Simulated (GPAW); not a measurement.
Two runs for the N K edge of atom 5 in Co2N (Pnnm). Run A: GPAW, LDA, excited-electron core hole (neutral cell), 12-atom cell with 5.2 Å between holes, 5×5×5 k points, dipole transitions, Gaussian full width 0.9 eV up to 4 eV, rising linearly to 3.5 eV at 25 eV. Run B differs in one choice.

Energy from the lowest empty level; intensity scaled to a mean of 1 over the first 20 eV:

```csv
E (eV),A,B
-2.0,0.00,0.00
-1.5,0.00,0.00
-1.0,0.02,0.02
-0.5,0.36,0.29
0.0,1.96,1.40
0.5,3.66,2.66
1.0,3.15,2.85
1.5,1.37,1.59
2.0,0.48,0.74
2.5,0.44,0.79
3.0,0.78,1.04
3.5,1.13,1.21
4.0,1.23,1.08
4.5,1.00,0.73
5.0,0.59,0.54
5.5,0.49,0.69
6.0,0.75,1.00
6.5,1.09,1.26
7.0,1.27,1.40
7.5,1.28,1.40
8.0,1.22,1.31
8.5,1.11,1.12
9.0,0.97,0.91
9.5,0.87,0.76
10.0,0.77,0.70
10.5,0.68,0.67
11.0,0.62,0.66
11.5,0.61,0.67
12.0,0.65,0.71
12.5,0.72,0.78
13.0,0.81,0.84
13.5,0.86,0.89
14.0,0.90,0.93
14.5,0.94,0.97
15.0,0.99,0.97
15.5,1.00,0.93
16.0,0.96,0.85
16.5,0.87,0.76
17.0,0.77,0.69
17.5,0.69,0.68
18.0,0.67,0.70
18.5,0.68,0.75
19.0,0.71,0.79
19.5,0.74,0.81
20.0,0.75,0.80
20.5,0.72,0.74
21.0,0.67,0.67
21.5,0.60,0.58
22.0,0.53,0.50
22.5,0.47,0.44
23.0,0.43,0.41
23.5,0.41,0.41
24.0,0.41,0.42
24.5,0.42,0.45
25.0,0.45,0.48
25.5,0.49,0.53
26.0,0.54,0.58
26.5,0.59,0.63
27.0,0.64,0.67
27.5,0.67,0.71
28.0,0.69,0.72
28.5,0.69,0.72
29.0,0.68,0.70
29.5,0.66,0.67
30.0,0.62,0.63
30.5,0.59,0.59
31.0,0.56,0.56
31.5,0.53,0.53
32.0,0.51,0.51
```

**Question.** What was changed?
a) the broadening
b) the volume of the cell
c) the plane-wave cutoff
d) the size of the supercell

(d): run B changes the supercell atoms from 12 to 6, and the k mesh follows the cell. Against the first run the r.m.s. difference is 19 %. The highest intensity below 16 eV goes from 0.6 eV (3.77) to 0.8 eV (2.98). Other settings could leave a like mark; this is the one that was changed.

Wall times of the underlying runs (GPAW, LDA, spin-polarised, Co2N, cutoff 500 eV), all on 4 MPI ranks of Intel Xeon Platinum 8259CL at 2.50GHz (Skylake/Cascade Lake), shared host:

| run | atoms | k-mesh | spectrum's k-mesh | empty bands | core hole | wall time |
| --- | --- | --- | --- | --- | --- | --- |
| SCF | 6 | 5×5×7 | – | – | – | 39 s |
| core-level spectrum | 12 | 4×4×4 | 5×5×5 | 111 | XCH | 6.5 min |
| core-level spectrum (altered settings) | 6 | 6×4×4 | 7×5×5 | 57 | XCH | 4 min |

[Banner, clock and machine lines of the logs are left out without a mark of their own.]

[Logs are printed without paths, hosts, clocks, repeated set-up lines and the standing remarks that a program may print on its own settings, such as how far it seeks lower states.]

[Hosts, paths, dates, database ids (printed as entryN), source tags and the programs' standing remarks are cut or masked in the printed files.]

[Lists of maxima count a maximum above −3 eV only where it reaches 4 % of the highest in the window and stands out from its surroundings by 2 % of it (1.5 % where it reaches 55 %); shoulders and weaker maxima are passed over, and of the rest the first, up to two pre-edge ones and the few strongest are named.]
